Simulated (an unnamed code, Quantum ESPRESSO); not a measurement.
# LiHF2: band edges in two programs

How far can the band-edge numbers of LiHF2 be trusted? Compute them twice, with different programs.

Main program and level: Quantum ESPRESSO 7.5 and the unnamed code; DFT LDA, scalar-relativistic, plane waves, GBRV ultrasoft pseudopotentials, in the first sound run; inputs show where later runs differ.

## 1. The structure

Symmetry: R-3m, No. 166, trigonal system. The conventional cell has a = 2.883 Å, b = 2.883 Å, c = 13.018 Å, α = 90.00°, β = 90.00°, γ = 120.00°. Nearest to Li lie 6 F at 1.96 Å. Nearest to H lie 2 F at 1.14 Å. F has 1 H at 1.14 Å and 3 Li at 1.96 Å nearest. Farther neighbours and most contacts between anions are not listed.

Structure file:

```cif
data_structure
_symmetry_space_group_name_H-M 'P 1'
_symmetry_Int_Tables_number 1
_cell_length_a 4.6477
_cell_length_b 4.6477
_cell_length_c 4.6477
_cell_angle_alpha 36.138
_cell_angle_beta 36.138
_cell_angle_gamma 36.138
_cell_volume 31.24
loop_
_atom_site_label
_atom_site_type_symbol
_atom_site_fract_x
_atom_site_fract_y
_atom_site_fract_z
_atom_site_occupancy
Li1 Li 0.00000 0.00000 0.00000 1
H2 H 0.50000 0.50000 0.50000 1
F3 F 0.41250 0.41250 0.41250 1
F4 F 0.58750 0.58750 0.58750 1
```

## 2. Ground state, Quantum ESPRESSO

The self-consistent density of the unstrained cell, on which its band runs build.

Contents of scf.in:

```
&CONTROL
  calculation = 'scf'
  prefix      = 'x'
  outdir      = './tmp'
  pseudo_dir  = './pseudo'
  tprnfor     = .true.
  tstress     = .true.
/
&SYSTEM
  ibrav       = 0
  nat         = 4
  ntyp        = 3
  ecutwfc     = 45.0
  ecutrho     = 270.0
  occupations = 'fixed'
  nbnd        = 11
/
&ELECTRONS
  conv_thr         = 1.0d-12
  mixing_beta      = 0.7
  electron_maxstep = 100
/
ATOMIC_SPECIES
 Li      6.9400  Li.upf
 H       1.0080  H.upf
 F      18.9984  F.upf
CELL_PARAMETERS angstrom
     1.441544658    0.832276197    4.339390720
    -1.441544658    0.832276197    4.339390720
     0.000000000   -1.664552393    4.339390720
ATOMIC_POSITIONS crystal
 Li     0.000000000   0.000000000   0.000000000
 H      0.500000000   0.500000000   0.500000000
 F      0.412503958   0.412503958   0.412503958
 F      0.587496042   0.587496042   0.587496042
K_POINTS automatic
 9 9 9 0 0 0
```

Command:

```console
$ OMP_NUM_THREADS=1 mpirun -n 4 pw.x -nk 4 -in scf.in > scf.out
```

The program printed:

```text
Program PWSCF v.7.5

     This program is part of the open-source Quantum ESPRESSO suite
     for quantum simulation of materials; please cite
         "P. Giannozzi et al., J. Phys.:Condens. Matter 21 395502 (2009);
         "P. Giannozzi et al., J. Phys.:Condens. Matter 29 465901 (2017);
         "P. Giannozzi et al., J. Chem. Phys. 152 154105 (2020);
     in publications or presentations arising from this work. More details at

     Message from routine setup:
     using ibrav=0 with symmetry is DISCOURAGED, use correct ibrav instead

     G-vector sticks info
     --------------------
     sticks:   dense  smooth     PW     G-vecs:    dense   smooth      PW
     Sum         973     649    219                15745     8585    1713

     Using Slab Decomposition

     bravais-lattice index     =            0
     lattice parameter (alat)  =       8.7829  a.u.
     unit-cell volume          =     210.8008 (a.u.)^3
     number of atoms/cell      =            4
     number of atomic types    =            3
     number of electrons       =        18.00
     number of Kohn-Sham states=           11
     kinetic-energy cutoff     =      45.0000  Ry
     charge density cutoff     =     270.0000  Ry
     scf convergence threshold =      1.0E-12
     mixing beta               =       0.7000
     number of iterations used =            8  plain     mixing
     Exchange-correlation=  SLA  PZ   NOGX NOGC
                           (   1   1   0   0   0   0   0)

     celldm(1)=   8.782866  celldm(2)=   0.000000  celldm(3)=   0.000000
     celldm(4)=   0.000000  celldm(5)=   0.000000  celldm(6)=   0.000000

     crystal axes: (cart. coord. in units of alat)
               a(1) = (   0.310164   0.179073   0.933666 )
               a(2) = (  -0.310164   0.179073   0.933666 )
               a(3) = (   0.000000  -0.358146   0.933666 )

     reciprocal axes: (cart. coord. in units 2 pi/alat)
               b(1) = (  1.612053  0.930719  0.357016 )
               b(2) = ( -1.612053  0.930719  0.357016 )
               b(3) = ( -0.000000 -1.861438  0.357016 )

     PseudoPot. # 1 for Li read from file:
     ./pseudo/Li.upf
     Pseudo is Ultrasoft, Zval =  3.0
     Using radial grid of  751 points,  5 beta functions with:
                l(1) =   0
                l(2) =   0
                l(3) =   0
                l(4) =   1
                l(5) =   1
     Q(r) pseudized with 10 coefficients,  rinner =    1.150   1.150   1.150

     PseudoPot. # 2 for H  read from file:
     ./pseudo/H.upf
     Pseudo is Ultrasoft, Zval =  1.0
     Using radial grid of  615 points,  2 beta functions with:
                l(1) =   0
                l(2) =   0
     Q(r) pseudized with  8 coefficients,  rinner =    0.700

     PseudoPot. # 3 for F  read from file:
     ./pseudo/F.upf
     Pseudo is Ultrasoft, Zval =  7.0
     Using radial grid of  799 points,  4 beta functions with:
                l(1) =   0
                l(2) =   0
                l(3) =   1
                l(4) =   1
     Q(r) pseudized with  8 coefficients,  rinner =    0.950   0.950   0.950

     atomic species   valence    mass     pseudopotential
     Li                3.00     6.94000     Li( 1.00)
     H                 1.00     1.00800     H ( 1.00)
     F                 7.00    18.99840     F ( 1.00)

     12 Sym. Ops., with inversion, found

   Cartesian axes

     site n.     atom                  positions (alat units)
         1        Li     tau(   1) = (   0.0000000   0.0000000   0.0000000  )
         2        H      tau(   2) = (   0.0000000   0.0000000   1.4004984  )
         3        F      tau(   3) = (   0.0000000   0.0000000   1.1554223  )
         4        F      tau(   4) = (   0.0000000   0.0000000   1.6455745  )

     number of k points=    85
                       cart. coord. in units 2pi/alat
        k(    1) = (   0.0000000   0.0000000   0.0000000), wk =   0.0027435
        k(    2) = (  -0.0000000  -0.2068265   0.0396684), wk =   0.0164609
        k(    3) = (  -0.0000000  -0.4136530   0.0793368), wk =   0.0164609
        k(    4) = (  -0.0000000  -0.6204795   0.1190053), wk =   0.0164609
        k(    5) = (  -0.0000000  -0.8273060   0.1586737), wk =   0.0164609
        k(    6) = (  -0.1791170  -0.1034132   0.0793368), wk =   0.0164609
        k(    7) = (  -0.1791170  -0.3102397   0.1190053), wk =   0.0329218
        k(    8) = (  -0.1791170  -0.5170662   0.1586737), wk =   0.0329218
        k(    9) = (  -0.1791170  -0.7238927   0.1983421), wk =   0.0329218
        k(   10) = (  -0.1791170   0.9307192  -0.1190053), wk =   0.0329218
        k(   11) = (  -0.1791170   0.7238927  -0.0793368), wk =   0.0329218
        k(   12) = (  -0.1791170   0.5170662  -0.0396684), wk =   0.0329218
        k(   13) = (  -0.1791170   0.3102397  -0.0000000), wk =   0.0164609
        k(   14) = (  -0.3582340  -0.2068265   0.1586737), wk =   0.0164609
        k(   15) = (  -0.3582340  -0.4136530   0.1983421), wk =   0.0329218
        k(   16) = (  -0.3582340  -0.6204795   0.2380105), wk =   0.0329218
[...]
k(   78) = (   0.0000000   1.4477854   0.0793368), wk =   0.0164609
        k(   79) = (   0.0000000   1.2409589   0.1190053), wk =   0.0164609
        k(   80) = (  -0.1791170  -0.1034132   0.4363526), wk =   0.0164609
        k(   81) = (  -0.1791170   1.5511987   0.1190053), wk =   0.0329218
        k(   82) = (  -0.1791170   1.3443722   0.1586737), wk =   0.0329218
        k(   83) = (   1.2538190   0.7238927  -0.1983421), wk =   0.0164609
        k(   84) = (  -0.0000000   0.0000000   0.4760210), wk =   0.0054870
        k(   85) = (   0.0000000   1.6546119   0.1586737), wk =   0.0164609

     Dense  grid:    15745 G-vectors     FFT dimensions: (  45,  45,  45)

     Smooth grid:     8585 G-vectors     FFT dimensions: (  40,  40,  40)

     Initial potential from superposition of free atoms

     starting charge      17.5492, renormalised to      18.0000
     Starting wfcs are   14 randomized atomic wfcs

     per-process dynamical memory:    23.2 Mb

     Self-consistent Calculation

     iteration #  1     ecut=    45.00 Ry     beta= 0.70
     Davidson diagonalization with overlap
     ethr =  1.00E-02,  avg # of iterations =  3.0

     Threshold (ethr) on eigenvalues was too large:
     Diagonalizing with lowered threshold

     Davidson diagonalization with overlap
     ethr =  4.32E-04,  avg # of iterations =  2.0

     total energy              =    -112.92290209 Ry
     estimated scf accuracy    <       0.07579765 Ry

     iteration #  2     ecut=    45.00 Ry     beta= 0.70
     Davidson diagonalization with overlap
[...]
-1.0135   8.9244  13.1233

          k =-0.3582-0.4137 0.1983 (  1075 PWs)   bands (ev):

   -40.0276 -21.4555 -20.1833  -6.1855  -2.8289  -2.2157  -1.8598  -1.5799
    -1.1324   9.8082  13.5010

          k =-0.3582-0.6205 0.2380 (  1078 PWs)   bands (ev):

   -40.0159 -21.3440 -20.1425  -6.0322  -3.2499  -2.3257  -2.1105  -1.8598
    -1.3190  10.8534  13.8167

          k =-0.3582 1.0341-0.0793 (  1080 PWs)   bands (ev):

[...]
k =-0.3582 0.8273-0.0397 (  1075 PWs)   bands (ev):

[...]
k =-0.3582 0.6205-0.0000 (  1076 PWs)   bands (ev):

[...]
k =-0.5374-0.3102 0.2380 (  1071 PWs)   bands (ev):

[...]
k =-0.5374-0.5171 0.2777 (  1076 PWs)   bands (ev):

[...]
k =-0.5374 1.1375-0.0397 (  1072 PWs)   bands (ev):

[...]
k =-0.5374 0.9307-0.0000 (  1072 PWs)   bands (ev):

[...]
k =-0.7165-0.4137 0.3173 (  1072 PWs)   bands (ev):

[...]
k =-0.7165 1.2410-0.0000 (  1064 PWs)   bands (ev):

[...]
k =-0.0000 0.0000 0.1190 (  1067 PWs)   bands (ev):

[...]
k =-0.0000-0.2068 0.1587 (  1072 PWs)   bands (ev):

[...]
k =-0.0000-0.4137 0.1983 (  1076 PWs)   bands (ev):

[...]
k = 0.0000 1.0341-0.0793 (  1084 PWs)   bands (ev):

[...]
k = 0.0000 0.8273-0.0397 (  1078 PWs)   bands (ev):

[...]
k =-0.0000 0.6205-0.0000 (  1071 PWs)   bands (ev):

[...]
k =-0.0000 0.4137 0.0397 (  1078 PWs)   bands (ev):

[...]
k =-0.1791 1.1375-0.0397 (  1085 PWs)   bands (ev):

[...]
k =-0.1791 0.9307-0.0000 (  1080 PWs)   bands (ev):

[...]
k =-0.1791 0.7239 0.0397 (  1076 PWs)   bands (ev):

[...]
k =-0.1791 0.5171 0.0793 (  1077 PWs)   bands (ev):

[...]
k =-0.3582 1.2410-0.0000 (  1072 PWs)   bands (ev):

[...]
k =-0.3582 1.0341 0.0397 (  1079 PWs)   bands (ev):

[...]
k =-0.3582 0.8273 0.0793 (  1066 PWs)   bands (ev):

[...]
k =-0.3582 0.6205 0.1190 (  1077 PWs)   bands (ev):

[...]
k =-0.5374 1.3444 0.0397 (  1081 PWs)   bands (ev):

[...]
k =-0.5374 1.1375 0.0793 (  1076 PWs)   bands (ev):

[...]
k =-0.5374 0.9307 0.1190 (  1074 PWs)   bands (ev):

[...]
k =-0.5374 0.7239 0.1587 (  1077 PWs)   bands (ev):

[...]
k = 0.8956 0.5171-0.2777 (  1073 PWs)   bands (ev):

[...]
k = 0.8956 0.3102-0.2380 (  1070 PWs)   bands (ev):

[...]
k = 0.8956 0.1034-0.1983 (  1071 PWs)   bands (ev):

[...]
k = 0.7165 0.4137-0.1983 (  1070 PWs)   bands (ev):

[...]
k = 0.7165 0.2068-0.1587 (  1071 PWs)   bands (ev):

[...]
k = 0.5374 0.3102-0.1190 (  1073 PWs)   bands (ev):

[...]
k =-0.0000 0.0000 0.2380 (  1067 PWs)   bands (ev):

[...]
k =-0.0000-0.2068 0.2777 (  1073 PWs)   bands (ev):

[...]
k =-0.0000-0.4137 0.3173 (  1077 PWs)   bands (ev):

[...]
k =-0.0000 1.2410-0.0000 (  1081 PWs)   bands (ev):

[...]
k =-0.0000 1.0341 0.0397 (  1093 PWs)   bands (ev):

[...]
k =-0.0000 0.8273 0.0793 (  1088 PWs)   bands (ev):

[...]
k =-0.1791-0.1034 0.3173 (  1070 PWs)   bands (ev):

[...]
k =-0.1791-0.3102 0.3570 (  1070 PWs)   bands (ev):

[...]
k =-0.1791 1.3444 0.0397 (  1073 PWs)   bands (ev):

[...]
k =-0.1791 1.1375 0.0793 (  1083 PWs)   bands (ev):

[...]
k =-0.1791 0.9307 0.1190 (  1075 PWs)   bands (ev):

[...]
k =-0.3582-0.2068 0.3967 (  1063 PWs)   bands (ev):

[...]
k =-0.3582 1.4478 0.0793 (  1075 PWs)   bands (ev):

[...]
k =-0.3582 1.2410 0.1190 (  1083 PWs)   bands (ev):

[...]
k =-0.3582 1.0341 0.1587 (  1074 PWs)   bands (ev):

[...]
k = 1.0747 0.6205-0.2380 (  1074 PWs)   bands (ev):

[...]
k = 1.0747 0.4137-0.1983 (  1078 PWs)   bands (ev):

[...]
k = 0.8956 0.5171-0.1587 (  1086 PWs)   bands (ev):

[...]
k =-0.0000-0.0000 0.3570 (  1077 PWs)   bands (ev):

[...]
k =-0.0000-0.2068 0.3967 (  1066 PWs)   bands (ev):

[...]
k = 0.0000 1.4478 0.0793 (  1070 PWs)   bands (ev):

   -40.0377 -21.3959 -20.4298  -5.6810  -2.7242  -2.4159  -1.6745  -1.4041
    -1.0531   9.3442  12.6769

          k = 0.0000 1.2410 0.1190 (  1082 PWs)   bands (ev):

   -40.0225 -21.2921 -20.3214  -5.6790  -3.0528  -2.8623  -1.8935  -1.7008
    -1.1125  10.4043  13.2593

          k =-0.1791-0.1034 0.4364 (  1061 PWs)   bands (ev):

   -40.0511 -21.4783 -20.5305  -5.6643  -2.7081  -1.7271  -1.5778  -1.1036
    -0.8853   8.5257  11.9823

          k =-0.1791 1.5512 0.1190 (  1068 PWs)   bands (ev):

   -40.0418 -21.3986 -20.4892  -5.5766  -2.8096  -2.2072  -1.7269  -1.2830
    -1.0003   9.2042  12.4366

          k =-0.1791 1.3444 0.1587 (  1067 PWs)   bands (ev):

   -40.0275 -21.3017 -20.3884  -5.5778  -2.8829  -2.7826  -1.9934  -1.5373
    -1.1450  10.2017  13.0539

          k = 1.2538 0.7239-0.1983 (  1066 PWs)   bands (ev):

   -40.0377 -21.3617 -20.4732  -5.5338  -2.8829  -2.3925  -1.7529  -1.4599
    -0.9646   9.5130  12.5945

          k =-0.0000 0.0000 0.4760 (  1080 PWs)   bands (ev):

   -40.0564 -21.4964 -20.5877  -5.5890  -2.8112  -1.4767  -1.4767  -0.8871
    -0.8871   8.1676  11.7447

          k = 0.0000 1.6546 0.1587 (  1065 PWs)   bands (ev):

   -40.0511 -21.4511 -20.5655  -5.5350  -2.8575  -1.7869  -1.5510  -1.0436
    -0.9153   8.5694  12.0130

     highest occupied, lowest unoccupied level (ev):    -0.8853    7.3168

!    total energy              =    -112.94245235 Ry
     estimated scf accuracy    <          1.4E-13 Ry

     The total energy is the sum of the following terms:
     one-electron contribution =     -56.72813985 Ry
     hartree contribution      =      35.86103163 Ry
     xc contribution           =     -22.38666703 Ry
     ewald contribution        =     -69.68867711 Ry

     convergence has been achieved in  10 iterations

     Forces acting on atoms (cartesian axes, Ry/au):

     atom    1 type  1   force =     0.00000000    0.00000000    0.00000000
     atom    2 type  2   force =     0.00000000    0.00000000   -0.00000000
     atom    3 type  3   force =    -0.00000000   -0.00000000   -0.00000397
     atom    4 type  3   force =    -0.00000000    0.00000000    0.00000397

     Total force =     0.000006     Total SCF correction =     0.000001
     SCF correction compared to forces is large: reduce conv_thr to get better values

     Computing stress (Cartesian axis) and pressure

          total   stress  (Ry/bohr**3)                   (kbar)     P=       -0.11
  -0.00000092   0.00000000  -0.00000000           -0.14        0.00       -0.00
  -0.00000000  -0.00000092   0.00000000           -0.00       -0.14        0.00
  -0.00000000   0.00000000  -0.00000045           -0.00        0.00       -0.07

     Writing all to output data dir ./tmp/x.save/ :
     XML data file, charge density, pseudopotentials, collected wavefunctions

   JOB DONE.
```

Wall time 6.4 s (4 MPI ranks of Intel Xeon 6975P-C (Granite Rapids), shared host); peak memory 0.09 GiB.

This step gave:

| Item | Value |
| --- | --- |
| free energy | -1536.6603 eV |
| energy per atom | -384.1651 eV |
| volume per atom | 7.809 Å³ |
| pressure | -0.01167 GPa |
| gap on the ground-state mesh | 8.202 eV |

At this level the gap is 8.20 eV on the k-mesh of the self-consistent run, which can miss the band edges.

[end of part 1 of 5]

[Launcher and loader lines and one remark on files are left out of these logs.]

[Logs are printed without paths, hosts, clocks, repeated set-up lines and the standing remarks that a program may print on its own settings, such as how far it seeks lower states.]

[Hosts, paths, dates, database ids (printed as entryN), source tags and the programs' standing remarks are cut or masked in the printed files.]
